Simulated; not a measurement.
# Si3N4 (P6_3/m): a band-gap study from PBE to G0W0 at the band limit, part 3 of 4

Aim: a best estimate of the quasiparticle gap of Si3N4 (P6_3/m), with each correction and its cost laid out.

Density functionals, hybrids, G0W0, plane waves, PAW. Known limits of the many-body steps: not at the basis limit; coarse k mesh.

So far. Step 10 (G0W0, 3×3×6 mesh, 370 empty bands, screening to 108 eV …): Against the run with 3×3×6 mesh, 131 empty bands, screening to 54 eV, PAW set soft_1 files, the gap moves by +0.17 eV.

In doubt: masses and optical values from hybrid runs of this build are listed as unsure (step 13), which bears on the screening that GW takes from such a start.

### Step 11. G0W0, 3×3×6 mesh, 798 empty bands, screening to 180 eV, PAW set soft_1 files

Level of this step: G0W0 on PBE, plane waves, PAW; PAW set soft_1.

input.yaml

```yaml
crystal:
  lattice:
    - [7.6044, 0.0, 0.0]
    - [-3.8022, 6.5856035805, 0.0]
    - [0.0, 0.0, 2.9063]
  atoms:
    - { symbol: Si, position: [0.768477, 0.174557, 0.25] }
    - { symbol: Si, position: [0.59392, 0.768477, 0.75] }
    - { symbol: Si, position: [0.825443, 0.59392, 0.25] }
    - { symbol: Si, position: [0.231523, 0.825443, 0.75] }
    - { symbol: Si, position: [0.40608, 0.231523, 0.25] }
    - { symbol: Si, position: [0.174557, 0.40608, 0.75] }
    - { symbol: "N", position: [0.0305, 0.33024, 0.25] }
    - { symbol: "N", position: [0.70026, 0.0305, 0.75] }
    - { symbol: "N", position: [0.66976, 0.70026, 0.25] }
    - { symbol: "N", position: [0.9695, 0.66976, 0.75] }
    - { symbol: "N", position: [0.29974, 0.9695, 0.25] }
    - { symbol: "N", position: [0.33024, 0.29974, 0.75] }
    - { symbol: "N", position: [0.6666666667, 0.3333333333, 0.25] }
    - { symbol: "N", position: [0.3333333333, 0.6666666667, 0.75] }
kpoints:
  mp_grid: { grid: [3, 3, 6] }
hamiltonian:
  xc: pbe
  pseudopotentials: { kind: paw, paw: { folder: soft_1 } }
scf:
  occupations: { method: fixed }
gw:
  n_empty_bands: 798
  ecut_chi: 180.0
  qp_bands: [v4, c4]
  qp_kpoints: band_edges
  screening: { model: contour_deformation }
```

On the command line:

```bash
$ dft run input.yaml --threads 2 --pin off --max-ram 73728MiB --backend cuda --events-out ev --progress --plain --runs-dir out --devices 1 --max-vram 13GiB
```

Numbers of over 12 decimals in the logs are rounded to 6 here.

What it wrote:

```text
GPUs: using 1 of 1 available (devices: 1).
[...]
GPU FFT provider: cuFFT
GPU libraries: cuBLAS 13.8.2, cuFFT 12.4.0, cuSOLVER 12.3.4
Crystal: 14 atoms, lattice volume = 145.546 Å³
Basis set: ecut = 420 eV, 2823 PW (Γ)
Bands: 46, of which v1, the nominal top of the filled ones, is band 32 counted from 1 (31 counted from 0)
Symmetry: 12 space group operations
[...]
k-points: 12 of 54
[...]
GPU buffer pool allocated for 58320 grid points (all kernels)
[...]
SCF iter   1: F=—  HF=-6913.316093 eV  |F-HF|=—  |Δ(HF+E_count)|=         —  Δρ=1.57e-1  dr2=3.74e1  ethr=3.10e-3  ⟨swp⟩=5.0  Hψ=2168  notcnv=0  defer=128
[...]
SCF iter   9: F=-6901.770867 eV  HF=-6901.770867 eV  |F-HF|=2.52e-8  |Δ(HF+E_count)|=   1.50e-6  Δρ=2.81e-6  dr2=1.08e-8  ethr=1.56e-10  ⟨swp⟩=16.2  Hψ=3197  notcnv=0
SCF 1 converged in 9 iterations: F = -6901.770867 eV  dr2 = 1.08e-8
[...]
G₀W₀ screening: q 1/12
[... further progress lines ...]
[...]
SCF converged after 9 iterations
Free energy (F): -6901.770867 eV
[...]
Internal energy: -6901.770867 eV  (E = F + TS)
E sigma→0 (E₀):  -6901.770867 eV
Fermi energy:    8.296649 eV
[...]
--- Band table (eV; the first three rows and the last of 12) ---
  k-point 0: bands = [... 28 lower, 7.0065, 7.8341, 7.8928, 8.0990, 12.6203, 13.0359, 13.1908, 13.1908, ... 10 higher]
  k-point 1: bands = [... 28 lower, 7.0309, 7.0309, 7.1536, 8.2966, 14.0360, 14.2698, 14.2698, 14.4709, ... 10 higher]
  k-point 2: bands = [... 28 lower, 6.5843, 6.8530, 6.8530, 7.9605, 13.3646, 13.3646, 14.2699, 14.2699, ... 10 higher]
  k-point 11: bands = [... 28 lower, 6.8864, 6.8864, 7.1765, 7.1765, 13.3284, 13.3284, 14.1446, 14.1446, ... 10 higher]
[...]
0    29      7.0065   -21.5759     3.0425   -17.4022  0.7919     5.8644     5.8753  root
     0    30      7.8341   -21.5956     3.1131   -17.4031  0.7883     6.7447     6.7547  root
     0    31      7.8928   -21.7869     3.0356   -17.6920  0.7884     6.8241     6.8334  root
     0    32      8.0990   -21.8475     3.1048   -17.6875  0.7886     7.0345     7.0438  root
     0    33     12.6203    -7.2387    -4.4957   -12.4892  0.8346    13.3787    13.3751  root
     0    34     13.0359    -8.5548    -4.2591   -13.4172  0.8286    13.6415    13.6392  root
     0    35     13.1908    -8.1964    -4.5605   -13.5878  0.8269    14.0262    14.0216  root
     0    36     13.1908    -8.1964    -4.5605   -13.5878  0.8269    14.0262    14.0216  root
     1    29      7.0309   -21.6363     3.0779   -17.4257  0.7910     5.8872     5.8982  root
     1    30      7.0309   -21.6363     3.0779   -17.4257  0.7910     5.8872     5.8982  root
     1    31      7.1536   -21.2316     3.1695   -16.9214  0.7874     6.0010     6.0129  root
     1    32      8.2966   -21.9576     2.9770   -17.9627  0.7900     7.2706     7.2788  root
     1    33     14.0360    -7.7227    -4.2495   -12.5224  0.8287    14.5882    14.5862  root
     1    34     14.2698    -8.1140    -4.7976   -13.7576  0.8214    15.1212    15.1159  root
     1    35     14.2698    -8.1140    -4.7976   -13.7576  0.8214    15.1212    15.1159  root
     1    36     14.4709    -7.6655    -4.7841   -13.3152  0.8224    15.3422    15.3365  root
     2    29      6.5843   -21.0706     3.2765   -16.5970  0.7851     5.3733     5.3873  root
     2    30      6.8530   -21.2725     3.1478   -16.9633  0.7886     5.6794     5.6916  root
     2    31      6.8530   -21.2725     3.1478   -16.9633  0.7886     5.6794     5.6916  root
     2    32      7.9605   -21.6125     3.0214   -17.5252  0.7899     6.8853     6.8946  root
     2    33     13.3646    -7.2777    -4.5365   -12.5238  0.8308    14.0775    14.0741  root
     2    34     13.3646    -7.2777    -4.5365   -12.5238  0.8308    14.0775    14.0741  root
     2    35     14.2699    -7.7044    -4.6097   -13.0879  0.8240    15.0479    15.0437  root
     2    36     14.2699    -7.7044    -4.6097   -13.0879  0.8240    15.0479    15.0437  root
[...]
11    29      6.8864   -21.1734     3.1787   -16.8192  0.7882     5.6982     5.7109  root
    11    30      6.8864   -21.1734     3.1787   -16.8192  0.7882     5.6982     5.7109  root
    11    31      7.1765   -21.2182     3.1402   -16.9358  0.7877     6.0225     6.0343  root
    11    32      7.1765   -21.2182     3.1402   -16.9358  0.7877     6.0225     6.0343  root
    11    33     13.3284    -7.9336    -4.5630   -13.2616  0.8280    14.0973    14.0934  root
    11    34     13.3284    -7.9336    -4.5630   -13.2616  0.8280    14.0973    14.0934  root
    11    35     14.1446    -6.9072    -4.5381   -12.1202  0.8296    14.8226    14.8195  root
    11    36     14.1446    -6.9072    -4.5381   -12.1202  0.8296    14.8226    14.8195  root
```

Wall time 86 s (1 × NVIDIA H100 80GB HBM3 (shared by 6 runs) with 2 threads of AMD EPYC 7R13 (Zen 3), shared host); peak memory 2.7 GiB.

Numbers from this step:

```
bands summed                                 : 830
RPA ε∞ on this mesh (eigenvalues)            : 3.988, 3.988, 4.082
plane waves in the screening matrix          : 793
q-points in the mesh                         : 54
G0W0 gap on the mesh                         : 6.096 eV
k of the valence top                         : 0, 0, 0.1667
k of the conduction bottom                   : 0, 0, 0
starting gap on the mesh                     : 4.324 eV
Z at the valence top                         : 0.7900
Z at the conduction bottom                   : 0.8346
least direct G0W0 gap on the computed points : 6.331 eV
```

Against the run with 3×3×6 mesh, 370 empty bands, screening to 108 eV, PAW set soft_1 files, the gap moves by +0.18 eV.

Limits: finite bands, cutoff and mesh. v1 is the top filled band, c1 the lowest empty one. Levels before and after the correction, in eV, zero at the valence-band top of each column:

```
           conduction bottom  valence top
Kohn-Sham               4.32         0.00
     G0W0               6.10         0.00
```

```
                       level  occupation  energy (eV)
Kohn-Sham               Γ v3           2       -0.463
Kohn-Sham               Γ v2           2       -0.404
Kohn-Sham               Γ v1           2       -0.198
Kohn-Sham               Γ c1           0        4.324
Kohn-Sham               Γ c2           0        4.739
Kohn-Sham               Γ c3           0        4.894
Kohn-Sham     (0 0 0.167) v3           2       -1.266
Kohn-Sham     (0 0 0.167) v2           2       -1.143
Kohn-Sham     (0 0 0.167) v1           2        0.000
Kohn-Sham     (0 0 0.167) c1           0        5.739
Kohn-Sham  (0 0 0.167) c2-c3           0        5.973
     G0W0               Γ v3           2       -0.524
     G0W0               Γ v2           2       -0.445
     G0W0               Γ v1           2       -0.235
     G0W0               Γ c1           0        6.096
     G0W0               Γ c2           0        6.360
     G0W0               Γ c3           0        6.743
     G0W0     (0 0 0.167) v3           2       -1.381
     G0W0     (0 0 0.167) v2           2       -1.266
     G0W0     (0 0 0.167) v1           2        0.000
     G0W0     (0 0 0.167) c1           0        7.307
     G0W0  (0 0 0.167) c2-c3           0        7.837
```

The parts of the quasiparticle energy at the two band edges (eV; QP = start + Σx + Σc − Vxc):

```
      run               edge  start      Σx     Σc     Vxc     Z     QP
163 bands        valence top   8.30  -21.96   3.76  -17.96  0.80   8.06
163 bands  conduction bottom  12.62   -7.24  -4.06  -12.49  0.84  13.81
402 bands        valence top   8.30  -21.96   3.28  -17.96  0.79   7.58
402 bands  conduction bottom  12.62   -7.24  -4.37  -12.49  0.84  13.50
830 bands        valence top   8.30  -21.96   2.98  -17.96  0.79   7.28
830 bands  conduction bottom  12.62   -7.24  -4.50  -12.49  0.83  13.38
```

### Step 12. G0W0@PBE, 3×3×4 mesh, 370 empty bands, screening to 108 eV, PAW set soft_1 files

Only the mesh changes. It samples the long-range screening, which converges on its own terms. Bands and cutoff differ from the step before, so it is read against an earlier run that matches them.

input.yaml, as its differences from that of step 11:

```diff
@@ -21,3 +21,3 @@
 kpoints:
-  mp_grid: { grid: [3, 3, 6] }
+  mp_grid: { grid: [3, 3, 4] }
 hamiltonian:
@@ -28,4 +28,4 @@
 gw:
-  n_empty_bands: 798
-  ecut_chi: 180.0
+  n_empty_bands: 370
+  ecut_chi: 108
   qp_bands: [v4, c4]
```

What it wrote:

```text
GPUs: using 1 of 1 available (devices: 1).
[...]
GPU FFT provider: cuFFT
GPU libraries: cuBLAS 13.8.2, cuFFT 12.4.0, cuSOLVER 12.3.4
Crystal: 14 atoms, lattice volume = 145.546 Å³
Basis set: ecut = 420 eV, 2823 PW (Γ)
Bands: 46, of which v1, the nominal top of the filled ones, is band 32 counted from 1 (31 counted from 0)
Symmetry: 12 space group operations
[...]
k-points: 9 of 36
[...]
0    36     13.1921    -8.1400    -4.4608   -13.5837  0.8269    14.1817    14.1750  root
[...]
8    33     13.3302    -7.9342    -4.4176   -13.2611  0.8289    14.2451    14.2395  root
     8    34     13.3302    -7.9342    -4.4176   -13.2611  0.8289    14.2451    14.2395  root
     8    35     14.1461    -6.9042    -4.3995   -12.1180  0.8303    14.9649    14.9603  root
     8    36     14.1461    -6.9042    -4.3995   -12.1180  0.8303    14.9649    14.9603  root
[key lines of the parts left out:]
SCF converged after 9 iterations
Free energy (F): -6901.721101 eV
Fermi energy:    8.226900 eV
```

The job ended after 25 s (1 × NVIDIA H100 80GB HBM3 (shared by 6 runs) with 2 threads; peak memory 1.4 GiB; 35 s of CPU time).

Numbers from this step:

```yaml
bands_summed: 402
rpa_eps_infinity_on_this_mesh_eigenvalues: 4.004, 4.004, 4.271
plane_waves_in_the_screening_matrix: 377
g0w0_gap_on_the_mesh: 6.010 eV
k_of_the_valence_top: 0, 0, 0.25
k_of_the_conduction_bottom: 0, 0, 0
starting_gap_on_the_mesh: 4.394 eV
least_direct_g0w0_gap_on_the_computed_points: 6.172 eV
```

Against the run with 3×3×6 mesh, 370 empty bands, screening to 108 eV, PAW set soft_1 files, the gap moves by +0.09 eV, while the start moved by +0.07 eV. A band edge is found at another k point on this mesh.

### Step 13. G0W0@HSE06, 3×3×6 mesh, 370 empty bands, screening to 108 eV, PAW set soft_1 files

The same correction from a different start measures what one shot leaves open.

This step: G0W0 on HSE06, plane waves, PAW; PAW set soft_1.

input.yaml, as its differences from that of step 12:

```diff
@@ -21,5 +21,5 @@
 kpoints:
-  mp_grid: { grid: [3, 3, 4] }
+  mp_grid: { grid: [3, 3, 6] }
 hamiltonian:
-  xc: pbe
+  xc: hse06
   pseudopotentials: { kind: paw, paw: { folder: soft_1 } }
```

What it wrote:

```text
GPUs: using 1 of 1 available (devices: 1).
[...]
GPU FFT provider: cuFFT
GPU libraries: cuBLAS 13.8.2, cuFFT 12.4.0, cuSOLVER 12.3.4
Crystal: 14 atoms, lattice volume = 145.546 Å³
Basis set: ecut = 420 eV, 2823 PW (Γ)
Bands: 46, of which v1, the nominal top of the filled ones, is band 32 counted from 1 (31 counted from 0)
Symmetry: 12 space group operations
[...]
k-points: 12 of 54
[...]
0    35     13.7620    -7.9209    -4.1721   -12.7857  0.8498    14.4572    14.4547  root
     0    36     13.7620    -7.9209    -4.1721   -12.7857  0.8498    14.4572    14.4547  root
[...]
11    33     13.8716    -7.5971    -4.1762   -12.4154  0.8506    14.5159    14.5138  root
    11    34     13.8716    -7.5971    -4.1762   -12.4154  0.8506    14.5159    14.5138  root
    11    35     14.6646    -6.4555    -4.1107   -11.1065  0.8531    15.2065    15.2050  root
    11    36     14.6646    -6.4555    -4.1107   -11.1065  0.8531    15.2065    15.2050  root
[key lines of the parts left out:]
Free energy (F): -6905.129105 eV
Fermi energy:    7.375377 eV
```

The job ended after 83 s (1 × NVIDIA H100 80GB HBM3 (shared by 6 runs) with 2 threads; peak memory 2.1 GiB; 1.7 min of CPU time).

This step gave:

```
bands summed                                 : 402
RPA ε∞ on this mesh (eigenvalues)            : 3.425, 3.425, 3.506
plane waves in the screening matrix          : 377
G0W0 gap on the mesh                         : 6.540 eV
k of the valence top                         : 0, 0, 0.1667
k of the conduction bottom                   : 0, 0, 0
starting gap on the mesh                     : 5.764 eV
least direct G0W0 gap on the computed points : 6.779 eV
```

Against the run with 3×3×6 mesh, 370 empty bands, screening to 108 eV, PAW set soft_1 files on PBE, the gap moves by +0.62 eV, while the start moved by +1.44 eV.

### Step 14. G0W0@PBE, 3×3×6 mesh, 370 empty bands, screening to 108 eV, plasmon pole, PAW set soft_1 files

A plasmon pole stands in for the full frequency dependence of the screening; this run shows what that costs in accuracy.

This step: G0W0 on PBE, plane waves, PAW; PAW set soft_1.

input.yaml, as its differences from that of step 13:

```diff
@@ -23,3 +23,3 @@
 hamiltonian:
-  xc: hse06
+  xc: pbe
   pseudopotentials: { kind: paw, paw: { folder: soft_1 } }
@@ -32,2 +32,2 @@
   qp_kpoints: band_edges
-  screening: { model: contour_deformation }
+  screening: { model: godby_needs }
```

What it wrote:

```text
GPUs: using 1 of 1 available (devices: 1).
[...]
GPU FFT provider: cuFFT
GPU libraries: cuBLAS 13.8.2, cuFFT 12.4.0, cuSOLVER 12.3.4
Crystal: 14 atoms, lattice volume = 145.546 Å³
Basis set: ecut = 420 eV, 2823 PW (Γ)
Bands: 46, of which v1, the nominal top of the filled ones, is band 32 counted from 1 (31 counted from 0)
Symmetry: 12 space group operations
[...]
k-points: 12 of 54
[...]
0    36     13.1908    -8.1964    -4.3853   -13.5878  0.8340    14.2016    14.1968  root
[...]
11    33     13.3284    -7.9336    -4.3880   -13.2616  0.8349    14.2725    14.2684  root
    11    34     13.3284    -7.9336    -4.3880   -13.2616  0.8349    14.2725    14.2684  root
    11    35     14.1446    -6.9072    -4.3675   -12.1202  0.8372    14.9934    14.9900  root
    11    36     14.1446    -6.9072    -4.3675   -12.1202  0.8372    14.9934    14.9900  root
[key lines of the parts left out:]
SCF converged after 9 iterations
Free energy (F): -6901.770867 eV
Fermi energy:    8.296649 eV
```

Run time: 39 s. Hardware: 1 × NVIDIA H100 80GB HBM3 (shared by 6 runs) with 2 threads; peak memory 2.5 GiB.

This step gave:

| Quantity | Value |
| --- | --- |
| bands summed | 402 |
| plasmon-pole fit frequency | 24.62 eV |
| RPA ε∞ on this mesh (eigenvalues) | 4.001, 4.001, 4.097 |
| plane waves in the screening matrix | 377 |
| G0W0 gap on the mesh | 5.897 eV |
| k of the valence top | 0, 0, 0.1667 |
| k of the conduction bottom | 0, 0, 0 |
| starting gap on the mesh | 4.324 eV |
| least direct G0W0 gap on the computed points | 6.144 eV |

Against the run with 3×3×6 mesh, 370 empty bands, screening to 108 eV, PAW set soft_1 files, the gap moves by −0.02 eV.

(Continued in part 4 of 4.)

[Paths, hosts, dates, memory and timing lines, banners, echoed tables and standing remarks are left out of the program output.]

[Logs are printed without paths, hosts, clocks, repeated set-up lines and the standing remarks that a program may print on its own settings, such as how far it seeks lower states.]

[Runs of the session that timed out or met a known fault of the program may be left out.]

[Cells called generated may have been cut or substituted from an entry of the Crystallography Open Database or the Materials Project.]

[Hosts, paths, dates, database ids (printed as entryN), source tags and the programs' standing remarks are cut or masked in the printed files.]
